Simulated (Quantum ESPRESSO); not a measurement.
# AlN (F-43m): modes at Γ and the response to a field

Aim: the zone-centre modes of AlN (F-43m).

Program: Quantum ESPRESSO 7.5. Level of theory: DFT LDA, scalar-relativistic, plane waves, GBRV ultrasoft pseudopotentials. Results are calculated unless marked as measured.

Report form: the programs' logs are mostly left out.

## Step 1: The structure

It takes space group F-43m (No. 216, cubic). The conventional cell has a = 4.368 Å, b = 4.368 Å, c = 4.368 Å, α = 90.00°, β = 90.00°, γ = 90.00°. Al has 4 N at 1.89 Å nearest. Nearest to N lie 4 Al at 1.89 Å. Farther neighbours and most contacts between anions are not listed.

## Step 2: A first look

A cheap run with smearing and empty bands tells whether the crystal has a gap, which decides between fixed occupations and smearing later on.

probe.in reads:

```
 &control
    calculation='scf',
    prefix='x',
    outdir='./tmp',
    pseudo_dir='./pseudo',
    tprnfor=.true.,
    tstress=.true.,
    verbosity='high',
 /
 &system
    ibrav=0,
    nat=2,
    ntyp=2,
    ecutwfc=55.0,
    ecutrho=440.0,
    occupations='smearing',
    smearing='gaussian',
    degauss=0.01,
 /
 &electrons
    conv_thr=1.0d-07,
    mixing_beta=0.7,
    electron_maxstep=100,
 /
ATOMIC_SPECIES
 Al     26.9815  Al.upf
 N      14.0070  N.upf
CELL_PARAMETERS angstrom
    -2.183993560    0.000000000    2.183993560
     0.000000000    2.183993560    2.183993560
    -2.183993560    2.183993560    0.000000000
ATOMIC_POSITIONS crystal
 Al     0.000000000   0.000000000   0.000000000
 N      0.750000000   0.750000000   0.750000000
K_POINTS automatic
 8 8 8 0 0 0
```

Launch:

```sh
$ OMP_NUM_THREADS=1 mpirun -n 4 pw.x -nk 4 -in probe.in > probe.out
```

Run time: 2.4 s. Hardware: 4 MPI ranks of Intel Xeon at 2.60GHz (Ice Lake), shared host.

Numbers from this step:

* volume per atom: 10.42 Å³
* pressure: -2.822 GPa
* gap on the k-mesh: 3.220 eV

A gap of 3.2 eV opens on this mesh, so the crystal is taken as an insulator; the start stands at -2.8 GPa.

## Step 3: Relaxing the cell and atoms

The relaxation runs at a cutoff a fifth above that of the response, since stress converges more slowly with the basis than frequencies do. Forces and stress are brought to rest with tight thresholds.

relax.in reads:

```
 &control
    calculation='vc-relax',
    prefix='x',
    outdir='./tmp',
    pseudo_dir='./pseudo',
    tprnfor=.true.,
    tstress=.true.,
    forc_conv_thr=2.0d-05,
    etot_conv_thr=1.0d-07,
    nstep=40,
 /
 &system
    ibrav=0,
    nat=2,
    ntyp=2,
    ecutwfc=66,
    ecutrho=528.0,
    occupations='fixed',
    nbnd=6,
 /
 &electrons
    conv_thr=1.0d-11,
    mixing_beta=0.7,
    electron_maxstep=100,
 /
 &ions
 /
 &cell
    press_conv_thr=0.2,
 /
ATOMIC_SPECIES
 Al     26.9815  Al.upf
 N      14.0070  N.upf
CELL_PARAMETERS angstrom
    -2.183993560    0.000000000    2.183993560
     0.000000000    2.183993560    2.183993560
    -2.183993560    2.183993560    0.000000000
ATOMIC_POSITIONS crystal
 Al     0.000000000   0.000000000   0.000000000
 N      0.750000000   0.750000000   0.750000000
K_POINTS automatic
 8 8 8 0 0 0
```

Launch:

```sh
$ OMP_NUM_THREADS=1 mpirun -n 4 pw.x -nk 4 -in relax.in > relax.out
```

Wall time 7.6 s (4 MPI ranks).

Relaxation path:

| step | energy less that of the first step (eV) | largest force (eV/Å) | pressure (GPa) | volume (Å³) |
| --- | --- | --- | --- | --- |
| 1 | 0.0000 | 0.0000 | -2.75 | 20.83 |
| 2 | -0.0024 | 0.0000 | 0.14 | 20.54 |
| 3 | -0.0024 | 0.0000 | 0.00 | 20.56 |
| 4 | -0.0024 | 0.0000 | 0.00 | 20.56 |
| 5 | -0.0024 | 0.0000 | 0.00 | 20.56 |

| conventional cell, symmetrised | before | after | change |
| --- | --- | --- | --- |
| a (Å) | 4.368 | 4.349 | -0.4 % |
| b (Å) | 4.368 | 4.349 | -0.4 % |
| c (Å) | 4.368 | 4.349 | -0.4 % |
| volume (Å³/atom) | 10.42 | 10.28 | -1.3 % |

The relaxed structure:

```
Al N
1.0
    -2.17428    0.00000    2.17428
     0.00000    2.17428    2.17428
    -2.17428    2.17428    0.00000
Al N
1 1
Direct
  0.00000 0.00000 0.00000
  0.75000 0.75000 0.75000
```

The last row of the table of steps is pw.x's closing run on a basis chosen anew for the final cell, so its energy can jump.

This step gave:

```
volume per atom   : 10.28 Å³
pressure          : -0.004 GPa
gap on the k-mesh : 3.225 eV
```

The volume changes by -1.3 % from the cell with which this run began.

## Step 4: Ground state

The response is built on this ground state, so it is converged far tighter than an energy would need. With a gap, occupations are fixed, which also allows the response to an electric field.

scf.in reads:

```
 &control
    calculation='scf',
    prefix='x',
    outdir='./tmp',
    pseudo_dir='./pseudo',
    tprnfor=.true.,
    tstress=.true.,
 /
 &system
    ibrav=0,
    nat=2,
    ntyp=2,
    ecutwfc=55.0,
    ecutrho=440.0,
    occupations='fixed',
    nbnd=6,
 /
 &electrons
    conv_thr=1.0d-12,
    mixing_beta=0.7,
    electron_maxstep=100,
 /
ATOMIC_SPECIES
 Al     26.9815  Al.upf
 N      14.0070  N.upf
CELL_PARAMETERS angstrom
    -2.174279640    0.000000000    2.174279640
     0.000000000    2.174279640    2.174279640
    -2.174279640    2.174279640    0.000000000
ATOMIC_POSITIONS crystal
 Al     0.000000000   0.000000000   0.000000000
 N      0.750000000   0.750000000   0.750000000
K_POINTS automatic
 8 8 8 0 0 0
```

Launch:

```sh
$ OMP_NUM_THREADS=1 mpirun -n 4 pw.x -nk 4 -in scf.in > scf.out
```

The job ended after 3 s (4 MPI ranks; 11 s of CPU time).

Read from the output:

```yaml
pressure: -0.122 GPa
```

The cell stands at -0.12 GPa, close enough for phonons.

## Step 5: Zone-centre response

At q = 0 one unit cell holds all displacements; symmetry groups them into irreducible representations that are solved one by one. The response to a field gives ε∞ and the Born charges, which polar modes need.

ph.in reads:

```
phonons
 &inputph
    prefix='x',
    outdir='./tmp',
    fildyn='g.dyn',
    tr2_ph=1.0d-18,
    epsil=.true.,
 /
0.000000000000 0.000000000000 0.000000000000
```

Launch:

```sh
$ OMP_NUM_THREADS=1 mpirun -n 4 ph.x -nk 4 -in ph.in > ph.out
```

Wall time 15 s (4 MPI ranks); 61 s of CPU time.

Read from the output:

- miss of the charge sum rule: 0.004830 e
- largest acoustic frequency at the zone centre before the sum rule: -8.65 cm⁻¹
- highest optical zone-centre mode (no LO-TO term): 667.4 cm⁻¹
- lowest optical zone-centre mode: 667.4 cm⁻¹
- mean high-frequency dielectric constant: 4.574
- largest Born charge in size (third of the trace): 2.548 e

Born charge (rows field, columns displacement), before the sum rule (e), principal values of the symmetric part by kind of site:

| atom | atoms with these values | low | middle | high | mean |
| --- | --- | --- | --- | --- | --- |
| Al1 | 1 | 2.54 | 2.54 | 2.54 | 2.54 |
| N2 | 1 | -2.55 | -2.55 | -2.55 | -2.55 |

In full for N2:

```
-2.55  0.00  0.00
 0.00 -2.55  0.00
 0.00  0.00 -2.55
```

High-frequency dielectric tensor:

```
4.57 0.00 0.00
0.00 4.57 0.00
0.00 0.00 4.57
```

The acoustic modes at Γ come out as far as 8.7 cm⁻¹ from zero, where they should vanish, a small numerical error; the Born charges miss their sum rule by 0.0048 e, which is good.

## Step 6: Modes with the sum rule

A rigid shift of the crystal must cost nothing, but grids and finite bases break this; the acoustic sum rule is imposed before the matrix is diagonalised again. With Born charges the intensities follow, and the static dielectric tensor.

dynmat.in reads:

```
 &input
    fildyn='g.dyn',
    asr='simple',
    fileig='dynmat.eig',
    lperm=.true.,
 /
```

Launch:

```sh
$ dynmat.x -in dynmat.in > dynmat.out
```

Run time: 0.66 s. Hardware: 1 thread.

Numbers from this step:

```yaml
highest_optical_zone_centre_mode_no_lo_to_term: 667.5 cm⁻¹
lowest_optical_zone_centre_mode: 667.5 cm⁻¹
mean_static_dielectric_constant: 8.349
```

Unit eigenvectors of the mass-weighted matrix after the sum rule; no LO-TO term. Modes at Γ, with each element's share of the kinetic energy:

| mode | frequency (cm⁻¹) | symmetry | Al % | N % |
| --- | --- | --- | --- | --- |
| 1 | 0.0 | acoustic | 66 | 34 |
| 2 | 0.0 | acoustic | 66 | 34 |
| 3 | 0.0 | acoustic | 66 | 34 |
| 4 | 667.5 | T2 | 34 | 66 |
| 5 | 667.5 | T2 | 34 | 66 |
| 6 | 667.5 | T2 | 34 | 66 |

Displacements in mode 4 (667.5 cm⁻¹), the largest set to 1:
```
Al1  0.00  0.00 -0.52
N2   0.00  0.00  1.00
```

Degenerate modes summed, no LO-TO term. Lines of the infrared spectrum (strongest = 100):

| position (cm⁻¹) | lines merged | label | IR intensity, relative |
| --- | --- | --- | --- |
| 668 | 3 | T2 | 100 |

Static dielectric tensor (ions relaxed, fixed cell):

```
8.35 0.00 0.00
0.00 8.35 0.00
0.00 0.00 8.35
```

The rule moves no optical mode by more than 0.1 cm⁻¹.

## Step 7: The LO-TO splitting (1 0 0)

A longitudinal polar mode sets up a macroscopic field that stiffens it; the term hangs on the direction from which q goes to zero.

dynmat.in reads:

```
 &input
    fildyn='g.dyn',
    asr='simple',
    fileig='dynmat.eig',
    q(1)=1.0,
    q(2)=0.0,
    q(3)=0.0,
 /
```

Launch:

```sh
$ dynmat.x -in dynmat.in > dynmat.out
```

Wall time 0.65 s (1 thread).

This step gave:

```
highest mode moved by the LO-TO term : 901.9 cm⁻¹
```

Zone-centre frequencies as printed; negative means imaginary. Modes:

| mode | frequency (cm⁻¹) |
| --- | --- |
| 1 | 0 |
| 2 | 0 |
| 3 | 0 |
| 4 | 667.5 |
| 5 | 667.5 |
| 6 | 901.9 |

The field moves one mode, from 668 to 902 cm⁻¹; the others stay.

## Step 8: Results

| Item | Value |
| --- | --- |
| space group after relaxation | F-43m |
| volume per atom | 10.3 Å³ |
| gap on the k-mesh | 3.23 eV |
| highest optical zone-centre mode (no LO-TO term) | 667.5 cm⁻¹ |
| highest mode moved by the LO-TO term | 901.9 cm⁻¹ |
| mean high-frequency dielectric constant | 4.57 |
| largest Born charge in size (third of the trace) | 2.55 e |
| mean static dielectric constant | 8.35 |
| imaginary optical modes at the zone centre (no q mesh in this session) | none |

At the LDA level the optical modes of AlN (F-43m) at the zone centre (no LO-TO term) lie at 668 cm⁻¹. Along the directions run, the highest mode that the macroscopic field moves lies at 902 cm⁻¹. Lattice motion raises the mean dielectric constant from 4.574 to 8.349. The Born charge of Al is 2.543 e against a formal charge of +3, somewhat under it. The Lyddane-Sachs-Teller relation holds: (ωLO/ωTO)² is 1.83 and ε₀/ε∞ is 1.83. These are harmonic frequencies at zero temperature: anharmonic shifts and linewidths and thermal expansion are left out. The structure comes from a database and need not be the phase that is stable at ambient conditions.

[Host names and launcher messages were left out of these logs when they were recorded.]

[Logs are printed without paths, hosts, clocks, repeated set-up lines and the standing remarks that a program may print on its own settings, such as how far it seeks lower states.]

[Hosts, paths, dates, database ids (printed as entryN), source tags and the programs' standing remarks are cut or masked in the printed files.]
